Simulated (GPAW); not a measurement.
# Mn3ZnC (Pm-3m): the Mn K absorption edge

What does one-electron theory with a core hole give for the Mn K edge of Mn3ZnC (Pm-3m)?

Main program and level: GPAW 26.7.0; X-ray absorption from dipole matrix elements to empty bands, plane-wave PAW LDA.

**1. Starting point**

The structure is cubic, space group Pm-3m (No. 221). The conventional cell has a = 3.876 Å, b = 3.876 Å, c = 3.876 Å, α = 90.00°, β = 90.00°, γ = 90.00°. Nearest to Zn lie 12 Mn at 2.74 Å. Mn has 2 C at 1.94 Å and 4 Zn at 2.74 Å and 8 Mn at 2.74 Å nearest. C has 6 Mn at 1.94 Å nearest. Farther neighbours are not listed.

As a file:

```xyz
5
Lattice="3.8755 0.0000 0.0000 0.0000 3.8755 0.0000 0.0000 0.0000 3.8755" Properties=species:S:1:pos:R:3 pbc="T T T"
Zn    0.0000    0.0000    0.0000
Mn    1.9378    0.0000    1.9378
Mn    1.9378    1.9378    0.0000
Mn    0.0000    1.9378    1.9378
C     1.9378    1.9378    1.9378
```

**2. The field without a hole**

A plain self-consistent run shows whether there is a gap and which moments survive; both decide the set-up of the core-hole run.

scf.py

```python
import numpy as np
from ase import Atoms
from ase.parallel import parprint, paropen
from gpaw import GPAW, PW, FermiDirac, Mixer, MixerDif, setup_paths
from gpaw.test import gen
setup_paths.insert(0, '.')
gen('Mn', name='nch1s', xcname='LDA', corehole=(1, 0, 0), write_xml=True)
from gpaw.mpi import world
world.barrier()

atoms = Atoms('ZnMn3C',
    cell=[[3.875537, 0, 0],
     [0, 3.875537, 0],
     [0, 0, 3.875537]],
    scaled_positions=[[0, 0, 0],
     [0.5, 0, 0.5],
     [0.5, 0.5, 0],
     [0, 0.5, 0.5],
     [0.5, 0.5, 0.5]],
    magmoms=[0.0, 4.0, 4.0, 4.0, 0.0],
    pbc=True)
atoms.calc = calc = GPAW(legacy_gpaw=True, mode=PW(430), xc='LDA', setups={1: 'nch1s'},
    kpts={'size': (7, 7, 7), 'gamma': True}, occupations=FermiDirac(0.05),
    charge=0, mixer=MixerDif(0.05, 8, 50), maxiter=150,
    convergence={'density': 0.0001}, txt='scf.txt')
energy = atoms.get_potential_energy() + calc.get_reference_energy()
ef = calc.get_fermi_level()
out = dict(energy=energy, fermi=ef, forces=atoms.get_forces().tolist(), magmoms=atoms.get_magnetic_moments().tolist())
parprint(f'all-electron energy {energy:.4f} eV, Fermi level {ef:.4f} eV')
ev = np.array([[calc.get_eigenvalues(k, s) for k in range(len(calc.get_ibz_k_points()))] for s in range(calc.get_number_of_spins())])
out['homo'], out['lumo'], out['counts'] = ev[ev < ef].max(), ev[ev > ef].min(), sorted(set((ev < ef).sum((0, 2)).tolist()))
out['filled'] = (ev[:, 0] < ef).sum(1).tolist()
import json
with paropen('out.json', 'w') as f:
    json.dump(out, f)
```

Run with:

```sh
OMP_NUM_THREADS=1 mpirun -n 4 gpaw python scf.py
```

Numbers of over 12 decimals in the logs are rounded to 6 here.

Log:

```text
Input parameters:
  convergence: {density: 0.0001}
  kpts: {gamma: True,
         size: (7, 7, 7)}
  maxiter: 150
  mixer: {backend: pulay,
          beta: 0.05,
          method: difference,
          nmaxold: 8,
          weight: 50}
  mode: {ecut: 430.0,
         name: pw}
  occupations: {fixmagmom: False,
                name: fermi-dirac,
                width: 0.05}
  setups: {1: nch1s}

Initialize ...

[... PAW data sets ...]

Reference energy: -144173.120164  # eV

Spin-polarized calculation.
Initial magnetic moment: 12.000000

[... convergence settings ...]
Symmetries present (total): 16
  [... symmetry matrices ...]

343 k-points: 7 x 7 x 7 Monkhorst-Pack grid
40 k-points in the irreducible part of the Brillouin zone
       k-points in crystal coordinates                weights
   0:     0.00000000    0.00000000    0.00000000          1/343
   1:     0.00000000    0.14285714    0.00000000          2/343
   2:     0.00000000    0.28571429    0.00000000          2/343
   3:     0.00000000    0.42857143    0.00000000          2/343
   4:     0.14285714    0.00000000    0.00000000          4/343
   5:     0.14285714    0.00000000    0.14285714          4/343
   6:     0.14285714    0.14285714    0.00000000          8/343
   7:     0.14285714    0.14285714    0.14285714          8/343
   8:     0.14285714    0.28571429    0.00000000          8/343
   9:     0.14285714    0.28571429    0.14285714          8/343
          ...
  39:     0.42857143    0.42857143    0.42857143          8/343

Wave functions: Plane wave expansion
  Cutoff energy: 430.000 eV
  Number of coefficients (min, max): 1151, 1189
  Pulay-stress correction: 0.000000 eV/Ang^3 (de/decut=0.000000)
  Using FFTW library
  Wavefunction extrapolation:
    Improved wavefunction reuse through dual PAW basis

Occupation numbers: Fermi-Dirac:
  width: 0.0500  # eV

Eigensolver
   Davidson(niter=2)

Densities:
  Coarse grid: 20*20*20 grid
  Fine grid: 40*40*40 grid
  Total Charge: 0.000000

Density mixing:
  Method: difference
  Backend: pulay
  Linear mixing parameter: 0.05
  old densities: 8
  Width of damping distribution: 1.1
  Damping of long wavelength oscillations: 50

[... Hamiltonian set-up ...]
Number of atoms: 5
Number of atomic orbitals: 52
Number of bands in calculation: 48
Number of valence electrons: 61
Bands to converge: occupied

... initialized

Initializing position-dependent things.

Density initialized from atomic densities
Creating initial wave functions:
  48 bands from LCAO basis set

Positions:
   0 Zn     0.000000    0.000000    0.000000    ( 0.0000,  0.0000,  0.0000)
   1 Mn     1.937769    0.000000    1.937769    ( 0.0000,  0.0000,  4.0000)
   2 Mn     1.937769    1.937769    0.000000    ( 0.0000,  0.0000,  4.0000)
   3 Mn     0.000000    1.937769    1.937769    ( 0.0000,  0.0000,  4.0000)
   4 C      1.937769    1.937769    1.937769    ( 0.0000,  0.0000,  0.0000)

Unit cell:
           periodic     x           y           z      points  spacing
  1. axis:    yes    3.875537    0.000000    0.000000    20     0.1938
  2. axis:    yes    0.000000    3.875537    0.000000    20     0.1938
  3. axis:    yes    0.000000    0.000000    3.875537    20     0.1938

  Lengths:   3.875537   3.875537   3.875537
  Angles:   90.000000  90.000000  90.000000

Effective grid spacing dv^(1/3) = 0.1938

iter:   1   -45.925618                   +12.0161
iter:   2   -45.651380   -0.78  -1.39    +9.9172
iter:   3   -44.361084   -1.22  -1.48    +7.2026
iter:   4   -44.212816   -1.85  -1.76    +6.9918
iter:   5   -44.202999   -2.95  -1.87    +6.7565
iter:   6   -44.246429   -2.97  -2.10    +6.5803
iter:   7   -44.214092   -3.40  -2.56    +6.5488
iter:   8   -44.211257   -3.93  -2.67    +6.4928
iter:   9   -44.212836c  -3.63  -2.76    +6.4612
iter:  10   -44.214135c  -4.60  -3.20    +6.4294
iter:  11   -44.210143c  -4.23  -3.19    +6.3797
iter:  12   -44.210186c  -5.73  -3.62    +6.3646
iter:  13   -44.211844c  -4.77  -3.43    +6.3826
iter:  14   -44.211977c  -5.23  -3.50    +6.3403
iter:  15   -44.210298c  -4.49  -3.14    +6.4232
iter:  16   -44.210565c  -5.79  -3.87    +6.4713
iter:  17   -44.209746c  -5.15  -4.03c   +6.3804
iter:  18   -44.209278c  -5.72  -4.48c   +6.3291
iter:  19   -44.209083c  -5.46  -3.97    +6.3143
iter:  20   -44.209084c  -6.96  -3.73    +6.3156
iter:  21   -44.209081c  -8.01c -3.83    +6.3152
iter:  22   -44.209110c  -6.35  -3.84    +6.3178
iter:  23   -44.209051c  -7.19  -4.35c   +6.3125
iter:  24   -44.209343c  -6.32  -4.19c   +6.3384
iter:  25   -44.209824c  -5.91  -4.69c   +6.3869
iter:  26   -44.209515c  -6.30  -4.23c   +6.3576
iter:  27   -44.209306c  -6.54  -4.82c   +6.3377
iter:  28   -44.209324c  -8.22c -4.12c   +6.3379

Converged after 28 iterations.

Dipole moment: (-0.000000, -0.000000, -0.000000) |e|*Ang

Total magnetic moment: (0.000000, 0.000000, 6.337863)
Local magnetic moments:
   0 Zn ( 0.000000,  0.000000, -0.059206)
   1 Mn ( 0.000000,  0.000000,  2.092065)
   2 Mn ( 0.000000,  0.000000,  2.092061)
   3 Mn ( 0.000000,  0.000000,  2.092061)
   4 C  ( 0.000000,  0.000000, -0.083553)

Energy contributions relative to reference atoms: (reference = -144173.120164)

Kinetic:         +1.957144
Potential:       -1.195857
External:        +0.000000
XC:             -45.408651
Entropy (-ST):   -0.042591
Local:           +0.459336
SIC:             +0.000000
--------------------------
Free energy:    -44.230619
Extrapolated:   -44.209324

Spin contamination: 0.256191 electrons
Showing only first 2 kpts
                      Up                     Down
 Kpt  Band  Eigenvalues  Occupancy  Eigenvalues  Occupancy
  0    28      7.19213    1.00000      9.16250    0.00000
  0    29      7.19213    1.00000      9.31215    0.00000
  0    30      7.27717    1.00000      9.31215    0.00000
  0    31      7.27717    1.00000      9.31215    0.00000

  1    28      7.18534    1.00000      9.16233    0.00000
  1    29      7.18534    1.00000      9.21267    0.00000
  1    30      7.27631    1.00000      9.21267    0.00000
  1    31      7.37232    1.00000      9.25812    0.00000

Fermi level: 8.19628

No gap
No difference between direct/indirect transitions

Forces in eV/Ang:
  0 Zn    0.00000    0.00000    0.00000
  1 Mn    0.00000    0.00000    0.00000
  2 Mn    0.00000    0.00000   -0.00000
  3 Mn   -0.00000    0.00000    0.00000
  4 C     0.00000    0.00000    0.00000
Scalar-relativistic atomic LDA calculation for Mn (Manganese, Z=25)
Core hole in 1s state (1s occupation: 2.0)
600 radial gridpoints.
|------------------------------------------------|
|------------------------------------------------|
[... the atom generator's iteration count ...]

Energy contributions:
-------------------------
Kinetic:    +1167.899392
XC:           -49.721188
Potential:  -2274.145488
-------------------------
Total:      -1155.967283

state      eigenvalue         ekin         rmax
-----------------------------------------------
1s^2.0 :  -235.654231   306.862693        0.040
2s^2.0 :   -27.269400    55.338432        0.233
2p^6.0 :   -23.144030    54.021996        0.188
3s^2.0 :    -3.137901    11.952102        0.736
3p^6.0 :    -2.002579    10.379009        0.751
3d^5.0 :    -0.257567     6.192382        0.757
4s^2.0 :    -0.194105     1.112499        2.490
4p^0.0 :    -0.054042     0.531337        3.391
-----------------------------------------------
(units: Bohr and Hartree)

Generating PAW setup
Kinetic energy of the core from tauc = 1056.042781882896
Cutoffs:
rc(s)=2.410
rc(p)=2.420
rc(d)=2.150
rc(vbar)=2.350
rc(comp)=2.290
rc(nct)=2.420

Kinetic energy of the core states: 1048.534225
Charge: 0.0
Core electrons: 10.0
Valence electrons: 15.0
Pseudo-core charge: 0.000000
Shape function alpha=1.907
Pseudo-electron charge 4.612870
state    eigenvalue         norm
--------------------------------
3s(2) :    -3.137901     0.111894
4s(2) :    -0.194105     1.047649
3p(6) :    -2.002579     0.093479
4p(0) :    -0.054042     0.998675
3d(5) :    -0.257567     0.346582
*d    :     0.742433
--------------------------------

Diagonalizing with gridspacing h=0.050

state   all-electron     PAW
-------------------------------
3s:      -3.137901    -3.138225
3p:      -2.002579    -2.003494
3d:      -0.257567    -0.258868
*f:                    0.069536
-------------------------------
all-electron energy -144217.3295 eV, Fermi level 8.1963 eV
```

Run time: 46 s. Hardware: 4 MPI ranks of Intel Xeon Platinum 8559C (Emerald Rapids), shared host; peak memory 0.3 GiB; 3 min of CPU time.

The mesh shows no gap, so the system is treated as a metal and the core electron is put at the Fermi level (neutral cell).

Site moments (μB): -0.06, 2.09, 2.09, 2.09, -0.08.

**3. Spectrum without a core hole, Mn atom 2**

This cheap baseline ignores the attraction of the hole: it shows the absorber's empty states as they are in the ground state. The data set with a hole of occupation 0 only carries the core orbital.

The absorber has 2 C at 1.94 Å (linear, site symmetry 4/mmm).

xas.py

```python
import numpy as np
from ase import Atoms
from ase.parallel import parprint, paropen
from gpaw import GPAW, PW, FermiDirac, Mixer, MixerDif, setup_paths
from gpaw.test import gen
setup_paths.insert(0, '.')
gen('Mn', name='nch1s', xcname='LDA', corehole=(1, 0, 0), write_xml=True)
from gpaw.mpi import world
world.barrier()

atoms = Atoms('ZnMn3C',
    cell=[[3.875537, 0, 0],
     [0, 3.875537, 0],
     [0, 0, 3.875537]],
    scaled_positions=[[0, 0, 0],
     [0.5, 0, 0.5],
     [0.5, 0.5, 0],
     [0, 0.5, 0.5],
     [0.5, 0.5, 0.5]],
    magmoms=[0.0, 4.0, 4.0, 4.0, 0.0],
    pbc=True)
atoms.calc = calc = GPAW(legacy_gpaw=True, mode=PW(430), xc='LDA', setups={1: 'nch1s'},
    kpts={'size': (9, 9, 9), 'gamma': True}, occupations=FermiDirac(0.1),
    charge=0, mixer=MixerDif(0.05, 8, 50), maxiter=150,
    convergence={'density': 0.0001}, txt='scf.txt')
energy = atoms.get_potential_energy() + calc.get_reference_energy()
ef = calc.get_fermi_level()
out = dict(energy=energy, fermi=ef, forces=atoms.get_forces().tolist(), magmoms=atoms.get_magnetic_moments().tolist())
parprint(f'all-electron energy {energy:.4f} eV, Fermi level {ef:.4f} eV')
ev = np.array([[calc.get_eigenvalues(k, s) for k in range(len(calc.get_ibz_k_points()))] for s in range(calc.get_number_of_spins())])
out['homo'], out['lumo'], out['counts'] = ev[ev < ef].max(), ev[ev > ef].min(), sorted(set((ev < ef).sum((0, 2)).tolist()))
out['filled'] = (ev[:, 0] < ef).sum(1).tolist()

from ase.units import Ha
from gpaw.xas import dipole_matrix_elements
nb = int(calc.get_number_of_electrons() / 2) + 53
top = nb
nscf = calc.fixed_density(kpts={'size': (5, 5, 5), 'gamma': True},
    convergence={'eigenstates': 1.0}, txt='nscf.txt')
nscf.diagonalize_full_hamiltonian(nbands=nb)
cell = atoms.cell.array
ops = [cell.T @ U.T @ np.linalg.inv(cell.T) for U in nscf.wfs.kd.symmetry.op_scc]
E = np.arange(-25, 34, 0.1)
fwhm = np.interp(E, [4, 25], [1.16, 3.5])
Y, X, zero, highest = 0, 0, 1e9, 1e9
for spin in range(nscf.get_number_of_spins()):
    wfs = nscf.wfs
    A = dipole_matrix_elements(wfs.setups[1])
    eps = np.zeros((wfs.kd.nibzkpts, nb))
    d = np.zeros((3, A.shape[1], wfs.kd.nibzkpts, nb), complex)
    for kpt in wfs.kpt_u:
        if kpt.s == spin and 1 in kpt.P_ani:
            eps[kpt.k] = kpt.eps_n * Ha
            d[:, :, kpt.k] = (kpt.weight * wfs.nspins / 2) ** 0.5 * np.inner(A, kpt.P_ani[1])
    world.sum(eps)
    world.sum(d)
    T = np.einsum('amkn,bmkn->abkn', d, d.conj()).real
    T = sum(np.einsum('ai,ijkn,bj->abkn', R, T, R) for R in ops) / len(ops)
    empty = eps > ef
    zero, highest = min(zero, eps[empty].min()), min(highest, eps[:, top - 1].min())
    lines = [(eps, T, empty)] if spin == 0 else lines + [(eps, T, empty)]
for eps, T, empty in lines:
    f = np.einsum('aakn->akn', T).reshape(3, -1)
    x = eps.ravel() - zero
    w = np.interp(x, E, fwhm) / 2.35482
    g = np.exp(-0.5 * ((E[:, None] - x) / w) ** 2) / (w * (2 * np.pi) ** 0.5)
    Y = Y + (f * empty.ravel()) @ g.T
    X = X + (f * ~empty.ravel()) @ g.T
out.update(E=E.round(2).tolist(), xas=Y.tolist(), xes=X.tolist(), zero=zero, valid=highest - zero, nk=len(eps), nb=nb)
for i in range(0, len(E), 10):
    parprint(f'{E[i]:7.2f}', *(f'{v:10.3e}' for v in Y[:, i]))
import json
with paropen('out.json', 'w') as f:
    json.dump(out, f)
```

Run with:

```sh
OMP_NUM_THREADS=1 mpirun -n 4 gpaw python xas.py
```

Log:

```text
Input parameters:
  convergence: {density: 0.0001}
  kpts: {gamma: True,
         size: (9, 9, 9)}
  maxiter: 150
  mixer: {backend: pulay,
          beta: 0.05,
          method: difference,
          nmaxold: 8,
          weight: 50}
  mode: {ecut: 430.0,
         name: pw}
  occupations: {fixmagmom: False,
                name: fermi-dirac,
                width: 0.1}
  setups: {1: nch1s}

Initialize ...

[...]
3s:      -3.137901    -3.138225
3p:      -2.002579    -2.003494
3d:      -0.257567    -0.258868
*f:                    0.069536
-------------------------------
all-electron energy -144217.3328 eV, Fermi level 8.1516 eV
 -25.00 2.580e-254 3.882e-254 2.580e-254
 -24.00 1.456e-244 2.187e-244 1.456e-244
 -23.00 5.244e-235 7.880e-235 5.244e-235
 -22.00 1.206e-225 1.816e-225 1.206e-225
[...]
32.00  4.720e-07  5.949e-07  4.720e-07
  33.00  4.767e-07  5.718e-07  4.767e-07
[key lines of the parts left out:]
Converged after 27 iterations.
Dipole moment: (-0.000000, -0.000000, -0.000000) |e|*Ang
Free energy:    -44.294089
Fermi level: 8.15163
```

Elapsed: 1.9 min, on 4 MPI ranks; peak memory 0.51 GiB; 7.6 min of CPU time.

The Mn K spectrum, Mn atom 2, no core hole (energy from the lowest empty level; intensity scaled to a mean of 1 over the first 20 eV):

| E (eV) | intensity |
| --- | --- |
| -2.0 | 0.00 |
| -1.4 | 0.00 |
| -0.8 | 0.03 |
| -0.2 | 0.15 |
| 0.4 | 0.37 |
| 1.0 | 0.46 |
| 1.6 | 0.39 |
| 2.2 | 0.38 |
| 2.8 | 0.40 |
| 3.4 | 0.38 |
| 4.0 | 0.44 |
| 4.6 | 0.59 |
| 5.2 | 0.65 |
| 5.8 | 0.59 |
| 6.4 | 0.49 |
| 7.0 | 0.45 |
| 7.6 | 0.57 |
| 8.2 | 0.87 |
| 8.8 | 1.28 |
| 9.4 | 1.62 |
| 10.0 | 1.63 |
| 10.6 | 1.40 |
| 11.2 | 1.17 |
| 11.8 | 1.06 |
| 12.4 | 1.05 |
| 13.0 | 1.11 |
| 13.6 | 1.20 |
| 14.2 | 1.30 |
| 14.8 | 1.40 |
| 15.4 | 1.45 |
| 16.0 | 1.42 |
| 16.6 | 1.36 |
| 17.2 | 1.36 |
| 17.8 | 1.41 |
| 18.4 | 1.50 |
| 19.0 | 1.59 |
| 19.6 | 1.67 |
| 20.2 | 1.70 |
| 20.8 | 1.66 |
| 21.4 | 1.57 |
| 22.0 | 1.47 |
| 22.6 | 1.38 |
| 23.2 | 1.31 |
| 23.8 | 1.25 |
| 24.4 | 1.19 |
| 25.0 | 1.15 |
| 25.6 | 1.13 |
| 26.2 | 1.13 |
| 26.8 | 1.15 |
| 27.4 | 1.16 |
| 28.0 | 1.15 |
| 28.6 | 1.12 |
| 29.2 | 1.09 |
| 29.8 | 1.05 |
| 30.4 | 1.03 |
| 31.0 | 1.03 |
| 31.6 | 1.04 |

Main maxima below 30 eV (height): 1.0 eV (0.46), 5.1 eV (0.65), 9.7 eV (1.67), 15.4 eV (1.45), 20.2 eV (1.70) and 27.5 eV (1.16). A K edge sees empty p states. The weak features of the first eV are p character mixed into the empty d bands; the main 4p edge lies above them.

The same matrix elements for filled bands give the Mn K emission of Mn atom 2 (ground-state approximation; energy from the lowest empty level, largest value 1):

| E (eV) | emission |
| --- | --- |
| -24.00 | 0.00 |
| -23.25 | 0.00 |
| -22.50 | 0.00 |
| -21.75 | 0.00 |
| -21.00 | 0.00 |
| -20.25 | 0.00 |
| -19.50 | 0.00 |
| -18.75 | 0.00 |
| -18.00 | 0.00 |
| -17.25 | 0.00 |
| -16.50 | 0.00 |
| -15.75 | 0.00 |
| -15.00 | 0.00 |
| -14.25 | 0.00 |
| -13.50 | 0.01 |
| -12.75 | 0.11 |
| -12.00 | 0.40 |
| -11.25 | 0.46 |
| -10.50 | 0.18 |
| -9.75 | 0.02 |
| -9.00 | 0.00 |
| -8.25 | 0.01 |
| -7.50 | 0.17 |
| -6.75 | 0.49 |
| -6.00 | 0.48 |
| -5.25 | 0.64 |
| -4.50 | 0.99 |
| -3.75 | 0.84 |
| -3.00 | 0.68 |
| -2.25 | 0.61 |
| -1.50 | 0.68 |
| -0.75 | 0.42 |
| 0.00 | 0.12 |
| 0.75 | 0.01 |
| 1.50 | 0.00 |
| 2.25 | 0.00 |
| 3.00 | 0.00 |

Emission maxima: -11.6 eV (0.50), -6.4 eV (0.53), -4.4 eV (1.00) and -1.6 eV (0.68).

**4. Supercell without a hole, the energy reference**

The photon energy needs a difference of total energies, so the cell and mesh of the coming hole run are first run without a hole.

scf.py: that of step 2 with these lines changed.

```diff
@@ -10,15 +10,30 @@
 
-atoms = Atoms('ZnMn3C',
-    cell=[[3.875537, 0, 0],
-     [0, 3.875537, 0],
-     [0, 0, 3.875537]],
+atoms = Atoms('Zn4Mn12C4',
+    cell=[[3.875537, 3.875537, 3.875537],
+     [-3.875537, 3.875537, -3.875537],
+     [-3.875537, 3.875537, 3.875537]],
     scaled_positions=[[0, 0, 0],
-     [0.5, 0, 0.5],
      [0.5, 0.5, 0],
      [0, 0.5, 0.5],
-     [0.5, 0.5, 0.5]],
-    magmoms=[0.0, 4.0, 4.0, 4.0, 0.0],
+     [0.5, 0, 0.5],
+     [0.25, 0.75, 0],
+     [0.75, 0.25, 0],
+     [0.25, 0.25, 0.5],
+     [0.75, 0.75, 0.5],
+     [0.5, 0.25, 0.75],
+     [0, 0.75, 0.75],
+     [0.5, 0.75, 0.25],
+     [0, 0.25, 0.25],
+     [0.25, 0, 0.25],
+     [0.75, 0.5, 0.25],
+     [0.25, 0.5, 0.75],
+     [0.75, 0, 0.75],
+     [0.5, 0, 0],
+     [0, 0.5, 0],
+     [0.5, 0.5, 0.5],
+     [0, 0, 0.5]],
+    magmoms=[0.0, 0.0, 0.0, 0.0, 4.0, 4.0, 4.0, 4.0, 4.0, 4.0, 4.0, 4.0, 4.0, 4.0, 4.0, 4.0, 0.0, 0.0, 0.0, 0.0],
     pbc=True)
-atoms.calc = calc = GPAW(legacy_gpaw=True, mode=PW(430), xc='LDA', setups={1: 'nch1s'},
-    kpts={'size': (7, 7, 7), 'gamma': True}, occupations=FermiDirac(0.05),
+atoms.calc = calc = GPAW(legacy_gpaw=True, mode=PW(430), xc='LDA', setups={4: 'nch1s'},
+    kpts={'size': (3, 3, 3), 'gamma': True}, occupations=FermiDirac(0.1),
     charge=0, mixer=MixerDif(0.05, 8, 50), maxiter=150,
```

Run with:

```sh
OMP_NUM_THREADS=1 mpirun -n 4 gpaw python scf.py
```

Log:

```text
Input parameters:
  convergence: {density: 0.0001}
  kpts: {gamma: True,
         size: (3, 3, 3)}
  maxiter: 150
  mixer: {backend: pulay,
          beta: 0.05,
          method: difference,
          nmaxold: 8,
          weight: 50}
  mode: {ecut: 430.0,
         name: pw}
  occupations: {fixmagmom: False,
                name: fermi-dirac,
                width: 0.1}
  setups: {4: nch1s}

Initialize ...

[...]
4s(2) :    -0.194105     1.047649
3p(6) :    -2.002579     0.093479
4p(0) :    -0.054042     0.998675
3d(5) :    -0.257567     0.346582
*d    :     0.742433
--------------------------------

Diagonalizing with gridspacing h=0.050

state   all-electron     PAW
-------------------------------
3s:      -3.137901    -3.138225
3p:      -2.002579    -2.003494
3d:      -0.257567    -0.258868
*f:                    0.069536
-------------------------------
all-electron energy -576869.3158 eV, Fermi level 8.1404 eV
[key lines of the parts left out:]
Converged after 33 iterations.
Dipole moment: (0.000000, -0.000000, 0.000000) |e|*Ang
Free energy:   -177.165571
Fermi level: 8.14036
```

It took 6.6 min on 4 MPI ranks; peak memory 0.83 GiB.

Reference energy: -576869.316 eV with the cores included.

(Part 1 of 2 ends here.)

[Banner, clock and machine lines of the logs are left out without a mark of their own.]

[Logs are printed without paths, hosts, clocks, repeated set-up lines and the standing remarks that a program may print on its own settings, such as how far it seeks lower states.]

[Hosts, paths, dates, database ids (printed as entryN), source tags and the programs' standing remarks are cut or masked in the printed files.]

[Lists of maxima count a maximum above −3 eV only where it reaches 4 % of the highest in the window and stands out from its surroundings by 2 % of it (1.5 % where it reaches 55 %); shoulders and weaker maxima are passed over, and of the rest the first, up to two pre-edge ones and the few strongest are named.]
